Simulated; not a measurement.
# HfCrAgS4: parallel and opposed starts

Aim: find out whether HfCrAgS4 carries moments, and which collinear order costs least.

Program: an electronic-structure code. Level of theory: PBEsol with U = 3.5 eV on Cr d; plane-wave spin-polarised DFT, collinear, default PAW files, self-consistent single point. Results are calculated unless marked as measured.

Most raw output is cut from this account.

### 1. Set-up

It takes space group P2/m (No. 10, monoclinic). Conventional cell: a = 6.110 Å, b = 3.599 Å, c = 6.555 Å, α = 90.00°, β = 91.53°, γ = 90.00°. Nearest to Hf lie 6 S at 2.53 Å. Nearest to Cr lie 6 S at 2.45 Å. Ag has 6 S at 2.65 to 2.81 Å nearest. S has 1 Cr at 2.45 Å and 2 Hf at 2.53 Å and 1 Ag at 2.65 Å nearest. Nearest to S lie 2 Cr at 2.45 Å and 1 Hf at 2.53 Å and 2 Ag at 2.81 Å. Farther neighbours and most contacts between anions are not listed.

### 2. Start 1: ferro +

The first start has every moment pointing the same way.

input.yaml

```yaml
crystal:
  lattice:
    - [6.109967, 0.0, 0.0]
    - [0.0, 3.598928, 0.0]
    - [-0.174555, 0.0, 6.552606]
  atoms:
    - { symbol: Hf, position: [0.0, 0.5, 0.0] }
    - { symbol: Cr, position: [0.5, 0.0, 0.0], spin: 3.0 }
    - { symbol: Ag, position: [0.5, 0.0, 0.5] }
    - { symbol: S, position: [0.820102, 0.0, 0.7816] }
    - { symbol: S, position: [0.341244, 0.5, 0.789212] }
    - { symbol: S, position: [0.658756, 0.5, 0.210788] }
    - { symbol: S, position: [0.179898, 0.0, 0.2184] }
magnetization:
  spin_polarized: true
kpoints:
  mp_grid: { grid: [4, 6, 4] }
hamiltonian:
  xc: pbesol
  hubbard:
    sites: [{ species: Cr, l: d, u_eff: 3.5 }]
    projectors: ortho-atomic
scf:
  occupations: { method: fermi_dirac, width: 0.1 }
checkpoint:
  write: ground.run
  compress: false
  write_wavefunctions: false
  write_every: 100000
```

Started as:

```bash
> dft run input.yaml --threads 4 --pin off --max-ram 8192MiB --backend cpu --events-out ev --progress --plain --runs-dir out
```

The job ended after 23 s (4 threads of Arm Neoverse V1, shared host; peak memory 0.9 GiB; 89 s of CPU time).

Site moment by atom:

```tsv
atom	site moment (μB)
Hf1	0.00
Cr2	2.98
Ag3	-0.01
S4	-0.05
S5	-0.10
S6	-0.10
S7	-0.05
```

The run ends ferromagnetic, with moments up to 2.98 μB.

### 3. Run 2 (antiferro q=(1/2,1/2,0) +−)

Wavevectors q are in fractions of the reciprocal vectors of the first cell as typed.

Now an order with opposed moments, at the same cutoff and smearing.

The shells start from the occupation matrices of the lowest run so far, in the hope that the orders share one orbital state.

The cell is doubled to 14 atoms to hold this order.

input.yaml

```yaml
crystal:
  lattice:
    - [12.219934, 0.0, 0.0]
    - [6.109967, 3.598928, 0.0]
    - [-0.174555, 0.0, 6.552606]
  atoms:
    - { symbol: Hf, position: [0.75, 0.5, 0.0] }
    - { symbol: Hf, position: [0.25, 0.5, 0.0] }
    - { symbol: Cr, position: [0.25, 0.0, 0.0], spin: 3.0 }
    - { symbol: Cr, position: [0.75, 0.0, 0.0], spin: -3.0 }
    - { symbol: Ag, position: [0.25, 0.0, 0.5] }
    - { symbol: Ag, position: [0.75, 0.0, 0.5] }
    - { symbol: S, position: [0.410051, 0.0, 0.7816] }
    - { symbol: S, position: [0.910051, 0.0, 0.7816] }
    - { symbol: S, position: [0.920622, 0.5, 0.789212] }
    - { symbol: S, position: [0.420622, 0.5, 0.789212] }
    - { symbol: S, position: [0.079378, 0.5, 0.210788] }
    - { symbol: S, position: [0.579378, 0.5, 0.210788] }
    - { symbol: S, position: [0.089949, 0.0, 0.2184] }
    - { symbol: S, position: [0.589949, 0.0, 0.2184] }
magnetization:
  spin_polarized: true
kpoints:
  mp_grid: { grid: [4, 8, 4] }
hamiltonian:
  xc: pbesol
  hubbard:
    occupation_matrices:
      a1_more:
        matrix:
          - [0.9869, 0.0012, 0.0, 0.0023, 0.0]
          - [0.0012, 0.7032, 0.0, -0.2112, 0.0]
          - [0.0, 0.0, 0.6776, 0.0, 0.2125]
          - [0.0023, -0.2112, 0.0, 0.828, 0.0]
          - [0.0, 0.0, 0.2125, 0.0, 0.8346]
      a1_less:
        matrix:
          - [0.0642, 0.0024, 0.0, -0.0004, 0.0]
          - [0.0024, 0.1841, 0.0, 0.0921, 0.0]
          - [0.0, 0.0, 0.1909, 0.0, -0.0829]
          - [-0.0004, 0.0921, 0.0, 0.1318, 0.0]
          - [0.0, 0.0, -0.0829, 0.0, 0.1248]
    sites:
      - { site: 2, l: d, u_eff: 3.5, starting_ns: [{ spin: up, occupation_matrix: a1_more }, { spin: down, occupation_matrix: a1_less }] }
      - { site: 3, l: d, u_eff: 3.5, starting_ns: [{ spin: up, occupation_matrix: a1_less }, { spin: down, occupation_matrix: a1_more }] }
    projectors: ortho-atomic
scf:
  occupations: { method: fermi_dirac, width: 0.1 }
  lower_state_search: "off"
checkpoint:
  write: ground.run
  compress: false
  write_wavefunctions: false
  write_every: 100000
```

The job ended after 43 s (4 threads; peak memory 2.5 GiB).

Site moment by atom:

```tsv
atom	site moment (μB)
Hf1	0.00
Hf2	0.00
Cr3	2.94
Cr4	-2.94
Ag5	0.01
Ag6	-0.01
S7	-0.04
S8	0.04
S9	0.00
S10	0.00
S11	0.00
S12	0.00
S13	-0.04
S14	0.04
```

The run ends antiferromagnetic, with moments up to 2.94 μB, 4.61 meV an atom above the first run in free energy.

### 4. Order 3, typed as antiferro q=(1/2,0,0) +−

The density is converged from the given moments; the state reached depends on that start.

To compare like with like, the orbital state of the lowest run so far is carried over.

The cell is doubled to 14 atoms to hold this order.

This run holds the same structure in another cell (b 7.091 → 3.599 Å, α 91.3 → 90.0°, γ 30.5 → 90.0°).

input.yaml, the sections that differ from step 3:

```yaml
crystal:
  lattice:
    - [12.219934, 0.0, 0.0]
    - [0.0, 3.598928, 0.0]
    - [-0.174555, 0.0, 6.552606]
  atoms:
    - { symbol: Hf, position: [0.0, 0.5, 0.0] }
    - { symbol: Hf, position: [0.5, 0.5, 0.0] }
    - { symbol: Cr, position: [0.25, 0.0, 0.0], spin: 3.0 }
    - { symbol: Cr, position: [0.75, 0.0, 0.0], spin: -3.0 }
    - { symbol: Ag, position: [0.25, 0.0, 0.5] }
    - { symbol: Ag, position: [0.75, 0.0, 0.5] }
    - { symbol: S, position: [0.410051, 0.0, 0.7816] }
    - { symbol: S, position: [0.910051, 0.0, 0.7816] }
    - { symbol: S, position: [0.170622, 0.5, 0.789212] }
    - { symbol: S, position: [0.670622, 0.5, 0.789212] }
    - { symbol: S, position: [0.329378, 0.5, 0.210788] }
    - { symbol: S, position: [0.829378, 0.5, 0.210788] }
    - { symbol: S, position: [0.089949, 0.0, 0.2184] }
    - { symbol: S, position: [0.589949, 0.0, 0.2184] }
kpoints:
  mp_grid: { grid: [2, 6, 4] }
# magnetization, hamiltonian, scf, checkpoint: as in step 3
```

Elapsed: 25 s, on 4 threads; peak memory 1.7 GiB; 95 s of CPU time.

Site moment by atom:

```tsv
atom	site moment (μB)
Hf1	0.00
Hf2	0.00
Cr3	2.99
Cr4	-2.99
Ag5	0.00
Ag6	0.00
S7	-0.05
S8	0.05
S9	-0.10
S10	0.10
S11	-0.10
S12	0.10
S13	-0.05
S14	0.05
```

The run ends antiferromagnetic, with moments up to 2.99 μB, 1.16 meV an atom below the first run in free energy.

### 5. Order 4, typed as antiferro q=(0,1/2,0) +−

To compare like with like, the orbital state of the lowest run so far is carried over.

The cell is doubled to 14 atoms to hold this order.

This run holds the same structure in another cell (a 12.220 → 6.110 Å, b 3.599 → 7.198 Å).

input.yaml

```yaml
crystal:
  lattice:
    - [6.109967, 0.0, 0.0]
    - [0.0, 7.197856, 0.0]
    - [-0.174555, 0.0, 6.552606]
  atoms:
    - { symbol: Hf, position: [0.0, 0.25, 0.0] }
    - { symbol: Hf, position: [0.0, 0.75, 0.0] }
    - { symbol: Cr, position: [0.5, 0.0, 0.0], spin: 3.0 }
    - { symbol: Cr, position: [0.5, 0.5, 0.0], spin: -3.0 }
    - { symbol: Ag, position: [0.5, 0.0, 0.5] }
    - { symbol: Ag, position: [0.5, 0.5, 0.5] }
    - { symbol: S, position: [0.820102, 0.0, 0.7816] }
    - { symbol: S, position: [0.820102, 0.5, 0.7816] }
    - { symbol: S, position: [0.341244, 0.25, 0.789212] }
    - { symbol: S, position: [0.341244, 0.75, 0.789212] }
    - { symbol: S, position: [0.658756, 0.25, 0.210788] }
    - { symbol: S, position: [0.658756, 0.75, 0.210788] }
    - { symbol: S, position: [0.179898, 0.0, 0.2184] }
    - { symbol: S, position: [0.179898, 0.5, 0.2184] }
magnetization:
  spin_polarized: true
kpoints:
  mp_grid: { grid: [4, 3, 4] }
hamiltonian:
  xc: pbesol
  hubbard:
    occupation_matrices:
      a1_more:
        matrix:
          - [0.9868, 0.0015, 0.0, 0.0027, 0.0]
          - [0.0015, 0.7053, 0.0, -0.2104, 0.0]
          - [0.0, 0.0, 0.6786, 0.0, 0.212]
          - [0.0027, -0.2104, 0.0, 0.8278, 0.0]
          - [0.0, 0.0, 0.212, 0.0, 0.8344]
      a1_less:
        matrix:
          - [0.0644, 0.0028, 0.0, -0.0007, 0.0]
          - [0.0028, 0.1831, 0.0, 0.0908, 0.0]
          - [0.0, 0.0, 0.1909, 0.0, -0.0814]
          - [-0.0007, 0.0908, 0.0, 0.1308, 0.0]
          - [0.0, 0.0, -0.0814, 0.0, 0.125]
    sites:
      - { site: 2, l: d, u_eff: 3.5, starting_ns: [{ spin: up, occupation_matrix: a1_more }, { spin: down, occupation_matrix: a1_less }] }
      - { site: 3, l: d, u_eff: 3.5, starting_ns: [{ spin: up, occupation_matrix: a1_less }, { spin: down, occupation_matrix: a1_more }] }
    projectors: ortho-atomic
scf:
  occupations: { method: fermi_dirac, width: 0.1 }
  lower_state_search: "off"
checkpoint:
  write: ground.run
  compress: false
  write_wavefunctions: false
  write_every: 100000
```

The job ended after 19 s (4 threads; peak memory 1.6 GiB).

The run ends antiferromagnetic, with moments up to 2.95 μB, 3.93 meV an atom above the first run in free energy.

### 6. Order 5, typed as ferro +

The same order again, its shells started from the orbital state of the lowest run.

input.yaml

```yaml
crystal:
  lattice:
    - [6.109967, 0.0, 0.0]
    - [0.0, 3.598928, 0.0]
    - [-0.174555, 0.0, 6.552606]
  atoms:
    - { symbol: Hf, position: [0.0, 0.5, 0.0] }
    - { symbol: Cr, position: [0.5, 0.0, 0.0], spin: 3.0 }
    - { symbol: Ag, position: [0.5, 0.0, 0.5] }
    - { symbol: S, position: [0.820102, 0.0, 0.7816] }
    - { symbol: S, position: [0.341244, 0.5, 0.789212] }
    - { symbol: S, position: [0.658756, 0.5, 0.210788] }
    - { symbol: S, position: [0.179898, 0.0, 0.2184] }
magnetization:
  spin_polarized: true
kpoints:
  mp_grid: { grid: [4, 6, 4] }
hamiltonian:
  xc: pbesol
  hubbard:
    occupation_matrices:
      a1_more:
        matrix:
          - [0.9868, 0.0015, 0.0, 0.0027, 0.0]
          - [0.0015, 0.7053, 0.0, -0.2104, 0.0]
          - [0.0, 0.0, 0.6786, 0.0, 0.212]
          - [0.0027, -0.2104, 0.0, 0.8278, 0.0]
          - [0.0, 0.0, 0.212, 0.0, 0.8344]
      a1_less:
        matrix:
          - [0.0644, 0.0028, 0.0, -0.0007, 0.0]
          - [0.0028, 0.1831, 0.0, 0.0908, 0.0]
          - [0.0, 0.0, 0.1909, 0.0, -0.0814]
          - [-0.0007, 0.0908, 0.0, 0.1308, 0.0]
          - [0.0, 0.0, -0.0814, 0.0, 0.125]
    sites:
      - { site: 1, l: d, u_eff: 3.5, starting_ns: [{ spin: up, occupation_matrix: a1_more }, { spin: down, occupation_matrix: a1_less }] }
    projectors: ortho-atomic
scf:
  occupations: { method: fermi_dirac, width: 0.1 }
  lower_state_search: "off"
checkpoint:
  write: ground.run
  compress: false
  write_wavefunctions: false
  write_every: 100000
```

Elapsed: 16 s, on 4 threads; peak memory 0.87 GiB.

The run ends ferromagnetic, with moments up to 2.98 μB.

It ends on the same state as the earlier run of this order.

### 7. Run 6 (antiferro q=(1/2,1/2,0) +−)

An open shell under U can end in several orbital states, so this order is run again from the occupation matrices of the lowest run so far.

input.yaml

```yaml
crystal:
  lattice:
    - [12.219934, 0.0, 0.0]
    - [6.109967, 3.598928, 0.0]
    - [-0.174555, 0.0, 6.552606]
  atoms:
    - { symbol: Hf, position: [0.75, 0.5, 0.0] }
    - { symbol: Hf, position: [0.25, 0.5, 0.0] }
    - { symbol: Cr, position: [0.25, 0.0, 0.0], spin: 3.0 }
    - { symbol: Cr, position: [0.75, 0.0, 0.0], spin: -3.0 }
    - { symbol: Ag, position: [0.25, 0.0, 0.5] }
    - { symbol: Ag, position: [0.75, 0.0, 0.5] }
    - { symbol: S, position: [0.410051, 0.0, 0.7816] }
    - { symbol: S, position: [0.910051, 0.0, 0.7816] }
    - { symbol: S, position: [0.920622, 0.5, 0.789212] }
    - { symbol: S, position: [0.420622, 0.5, 0.789212] }
    - { symbol: S, position: [0.079378, 0.5, 0.210788] }
    - { symbol: S, position: [0.579378, 0.5, 0.210788] }
    - { symbol: S, position: [0.089949, 0.0, 0.2184] }
    - { symbol: S, position: [0.589949, 0.0, 0.2184] }
magnetization:
  spin_polarized: true
kpoints:
  mp_grid: { grid: [4, 8, 4] }
hamiltonian:
  xc: pbesol
  hubbard:
    occupation_matrices:
      a1_more:
        matrix:
          - [0.9868, 0.0015, 0.0, 0.0027, 0.0]
          - [0.0015, 0.7053, 0.0, -0.2104, 0.0]
          - [0.0, 0.0, 0.6786, 0.0, 0.212]
          - [0.0027, -0.2104, 0.0, 0.8278, 0.0]
          - [0.0, 0.0, 0.212, 0.0, 0.8344]
      a1_less:
        matrix:
          - [0.0644, 0.0028, 0.0, -0.0007, 0.0]
          - [0.0028, 0.1831, 0.0, 0.0908, 0.0]
          - [0.0, 0.0, 0.1909, 0.0, -0.0814]
          - [-0.0007, 0.0908, 0.0, 0.1308, 0.0]
          - [0.0, 0.0, -0.0814, 0.0, 0.125]
    sites:
      - { site: 2, l: d, u_eff: 3.5, starting_ns: [{ spin: up, occupation_matrix: a1_more }, { spin: down, occupation_matrix: a1_less }] }
      - { site: 3, l: d, u_eff: 3.5, starting_ns: [{ spin: up, occupation_matrix: a1_less }, { spin: down, occupation_matrix: a1_more }] }
    projectors: ortho-atomic
scf:
  occupations: { method: fermi_dirac, width: 0.1 }
  lower_state_search: "off"
checkpoint:
  write: ground.run
  compress: false
  write_wavefunctions: false
  write_every: 100000
```

The job ended after 44 s (4 threads; peak memory 2.5 GiB).

The run ends antiferromagnetic, with moments up to 2.94 μB, 4.61 meV an atom above the first run in free energy.

It ends on the same state as the earlier run of this order.

### 8. Energies of the orders

Lowest of the starts tried; no proof of the ground state. Ranking, by row:

```tsv
typed order	final state	order kept	energy over the lowest (meV an atom)	energy (meV a magnetic atom)	largest moment (μB)	net moment (μB a cell)	atoms
antiferro q=(1/2,0,0) +-	antiferromagnetic	yes	0	0	2.987	0	14
ferro +	ferromagnetic	yes	1.161	8.124	2.983	3.001	7
antiferro q=(0,1/2,0) +-	antiferromagnetic	yes	5.094	35.66	2.95	0	14
antiferro q=(1/2,1/2,0) +-	antiferromagnetic	yes	5.773	40.41	2.94	0	14
```

### 9. Against a Heisenberg model

Couplings from a run on the lowest state (constrained moments), for some of the shells:

```tsv
pair	distance (Å)	mean J (meV)	range within the shell (meV)
Cr–Cr	3.60	9.18	0
Cr–Cr	6.11	0.178	0
Cr–Cr	6.55	-0.0595	0
Cr–Cr	7.09	-1.10	0
Cr–Cr	7.20	-0.757	0
Cr–Cr	7.48	0.0431	0
Cr–Cr	8.84	0.0102	0
Cr–Cr	9.08	-0.0114	0
```

With E = −Σ J e·e over ordered pairs, summed pair by pair out to 11.40 Å, the orders cost (meV a magnetic atom):

```tsv
typed order	self-consistent	from the couplings
antiferro q=(1/2,0,0) +-	0.0	0.0
ferro +	8.1	8.0
antiferro q=(0,1/2,0) +-	35.7	36.2
antiferro q=(1/2,1/2,0) +-	40.4	46.0
```

### 10. Outcome

| Quantity | Value |
| --- | --- |
| lowest state found | antiferromagnetic (typed antiferro q=(1/2,0,0) +−) |
| largest site moment in that state | 2.99 μB |
| net moment a cell in that state | 0 μB |
| next state | ferromagnetic, 8.12 meV a magnetic atom higher |

In words: Of the runs that finished, the antiferromagnetic state from the start «antiferro q=(1/2,0,0) +−» lies lowest, with moments up to 2.99 μB, 8.1 meV a magnetic atom below the next, a ferromagnetic state. The moments on Cr change by no more than 2 % between the orders, so they keep their size. A coupling run on the lowest state with moments reads a negative rotation (-0.73 meV a cell at q = (0.00, 0.00, -0.50) of its cell, a point of a coarse mesh), so another order, collinear or not, may lie lower; for orders in the ranking the self-consistent energies outweigh this reading. The couplings rank the orders as the self-consistent runs do; the largest miss is 5.64 meV, on an order at 40.4 meV.

**Limits.** The k meshes of the cells are not all equivalent, which blurs small differences. Only the starts of this study were tried, which is no proof of the ground state: further patterns and wavevectors are not in the ranking. The cell is a computed entry of a database, at its computed volume; whether it is the phase that this substance takes at low temperature was not checked, so the results belong to this structure alone. The program's own search for lower states was off in the run that this rests on.

[Logs and program files are shortened in this print: banners, set-up blocks, solver, clock and traceback lines can be left out without a mark of their own.]

[Logs are printed without paths, hosts, clocks, repeated set-up lines and the standing remarks that a program may print on its own settings, such as how far it seeks lower states.]

[Hosts, paths, dates, database ids (printed as entryN), source tags and the programs' standing remarks are cut or masked in the printed files.]

[Where a cell is said to come from a database of computed structures, the database is the Materials Project.]
